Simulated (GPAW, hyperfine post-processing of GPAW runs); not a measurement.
# Reading the 7Li spectrum of Li2VO2F

Calculated values: DFT, revPBE+U, plane-wave PAW, GPAW setups, collinear spin, scalar-relativistic (GPAW), contact and point-dipole shifts scaled to 298 K with Θ = 0 K (a pure Curie law); spin-only moments, above the ordering temperature.

```cif
data_structure
_symmetry_space_group_name_H-M 'P 1'
_symmetry_Int_Tables_number 1
_cell_length_a 2.9761
_cell_length_b 2.9761
_cell_length_c 14.5180
_cell_angle_alpha 90.000
_cell_angle_beta 90.000
_cell_angle_gamma 120.000
_cell_volume 111.36
loop_
_atom_site_label
_atom_site_type_symbol
_atom_site_fract_x
_atom_site_fract_y
_atom_site_fract_z
_atom_site_occupancy
V1 V 0.33333 0.66667 0.16865 1
V2 V 0.66667 0.33333 0.83135 1
F3 F 0.33333 0.66667 0.41900 1
F4 F 0.66667 0.33333 0.58100 1
O5 O 0.33333 0.66667 0.90914 1
O6 O 0.00000 0.00000 0.75358 1
O7 O 0.00000 0.00000 0.24642 1
O8 O 0.66667 0.33333 0.09086 1
Li9 Li 0.33333 0.66667 0.66146 1
Li10 Li 0.00000 0.00000 0.50000 1
Li11 Li 0.00000 0.00000 0.00000 1
Li12 Li 0.66667 0.33333 0.33854 1
```

7Li MAS at 2.35 T (38.9 MHz), 30 kHz, 298 K; contact and dipolar shift alone, no orbital or quadrupolar part; lines under 1.5 % of the strongest are left out. NMR lines, with heights relative to the strongest:

| position (ppm) | intensity |
| --- | --- |
| -897.5 | 3.1 |
| -835.9 | 7.8 |
| -770.9 | 4.7 |
| -126.0 | 52 |
| -64.4 | 100 |
| 0.6 | 48 |
| 645.4 | 2.4 |
| 707.0 | 5.8 |
| 772.0 | 3.4 |

**Question.** Which lines are isotropic ones rather than spinning sidebands, and which Li atoms give them?

Sidebands are spaced by 771 ppm (the spinning rate over the resonance of 38.9 MHz). An isotropic line need not be the tallest: it is the area-weighted centre of its own family of sidebands, and the one that stays put when the rate is changed. Isotropic shifts: -64 ppm for atom 9 and the 1 atom equivalent to it (6 V through links of 90° (6) and 175° (3)), reduced anisotropy 760 ppm; 1 ppm for atom 10 (no V linked through a nearest anion), reduced anisotropy 838 ppm; -126 ppm for atom 11 (12 V through links of 90° (12) and 176° (6)), reduced anisotropy 675 ppm. The families' total areas stand as 2:1:1; where areas are equal the match rests on the calculation.

Cost of the run (GPAW, SCF, revPBE+U, spin-polarised, Li2VO2F, 12 atoms, k-mesh 7×7×2, cutoff 500 eV): 37 s of wall time on 4 MPI ranks of Arm Neoverse V2, shared host.

[Logs are printed without paths, hosts, clocks, repeated set-up lines and the standing remarks that a program may print on its own settings, such as how far it seeks lower states.]

[Hosts, paths, dates, database ids (printed as entryN), source tags and the programs' standing remarks are cut or masked in the printed files.]
